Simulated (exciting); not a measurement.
Consider AlN, space group F-43m.

```cif
data_structure
_symmetry_space_group_name_H-M 'P 1'
_symmetry_Int_Tables_number 1
_cell_length_a 3.0886
_cell_length_b 3.0886
_cell_length_c 3.0886
_cell_angle_alpha 60.000
_cell_angle_beta 60.000
_cell_angle_gamma 60.000
_cell_volume 20.83
loop_
_atom_site_label
_atom_site_type_symbol
_atom_site_fract_x
_atom_site_fract_y
_atom_site_fract_z
_atom_site_occupancy
Al1 Al 0.00000 0.00000 0.00000 1
N2 N 0.25000 0.25000 0.25000 1
```

Absorber: atom 2, with 4 Al at 1.89 Å (tetrahedral, site symmetry -43m). Method: exciting, all-electron LAPW+lo, PBE, exchange and screened direct term (singlet BSE), 6×6×6 shifted k points, 11 conduction bands, |G+q| up to 3 bohr⁻¹, full RPA screening with nempty = 29, Lorentzian half width 0.45 eV.

**Question.** What does the N K spectrum look like, and is there a bound core exciton?

Bound core exciton? Undecided on this mesh: the first bright state (over 5 % of the brightest) lies at 0.13 eV from the Kohn–Sham onset and at -0.13 eV from the lowest bare transition of its own mesh; weaker or dark states reach down to -0.28 eV. Maxima (height): 1.3 eV (0.93), 5.2 eV (1.00), 7.0 eV (0.74), 15.3 eV (0.18) and 19.6 eV (0.48).

Energy from the Kohn–Sham onset, core level to the lowest empty state found on the meshes used; Im ε in relative units:

| E (eV) | Im ε |
| --- | --- |
| -3.5 | 0.02 |
| -3.0 | 0.03 |
| -2.5 | 0.03 |
| -2.0 | 0.04 |
| -1.5 | 0.05 |
| -1.0 | 0.08 |
| -0.5 | 0.13 |
| 0.0 | 0.26 |
| 0.5 | 0.51 |
| 1.0 | 0.84 |
| 1.5 | 0.91 |
| 2.0 | 0.73 |
| 2.5 | 0.54 |
| 3.0 | 0.45 |
| 3.5 | 0.40 |
| 4.0 | 0.38 |
| 4.5 | 0.52 |
| 5.0 | 0.93 |
| 5.5 | 0.93 |
| 6.0 | 0.72 |
| 6.5 | 0.65 |
| 7.0 | 0.74 |
| 7.5 | 0.59 |
| 8.0 | 0.40 |
| 8.5 | 0.31 |
| 9.0 | 0.28 |
| 9.5 | 0.24 |
| 10.0 | 0.21 |
| 10.5 | 0.19 |
| 11.0 | 0.19 |
| 11.5 | 0.19 |
| 12.0 | 0.15 |
| 12.5 | 0.13 |
| 13.0 | 0.11 |
| 13.5 | 0.11 |
| 14.0 | 0.13 |
| 14.5 | 0.15 |
| 15.0 | 0.17 |
| 15.5 | 0.17 |
| 16.0 | 0.16 |
| 16.5 | 0.15 |
| 17.0 | 0.15 |
| 17.5 | 0.15 |
| 18.0 | 0.18 |
| 18.5 | 0.25 |
| 19.0 | 0.38 |
| 19.5 | 0.48 |
| 20.0 | 0.43 |

Binding energies aren't converged on 216 k points. The kernel cutoff is low for a compact core orbital, so the effect of exchange is a lower bound. The zero comes from the unshifted 6×6×6 ground-state mesh; it is exact only where the band minimum lies on that mesh. The structure is a Materials Project entry, computed there, and may be a hypothetical form.

Wall times in the study that this comes from, which may hold more runs than are used here (exciting, PBE, LAPW, AlN, 2 atoms, k-mesh 6×6×6), all on 2 MPI ranks of Arm Neoverse V2, shared host:

| run | empty bands | runs | wall time |
| --- | --- | --- | --- |
| SCF | – | 2 | 14 to 15 s each |
| core-level BSE | 11 | 1 | 18 min |

Each time is that of one step. Some steps read the files of earlier runs, which need not all be listed here.

[Banner, clock and machine lines of the logs are left out without a mark of their own.]

[Logs are printed without paths, hosts, clocks, repeated set-up lines and the standing remarks that a program may print on its own settings, such as how far it seeks lower states.]

[Hosts, paths, dates, database ids (printed as entryN), source tags and the programs' standing remarks are cut or masked in the printed files.]
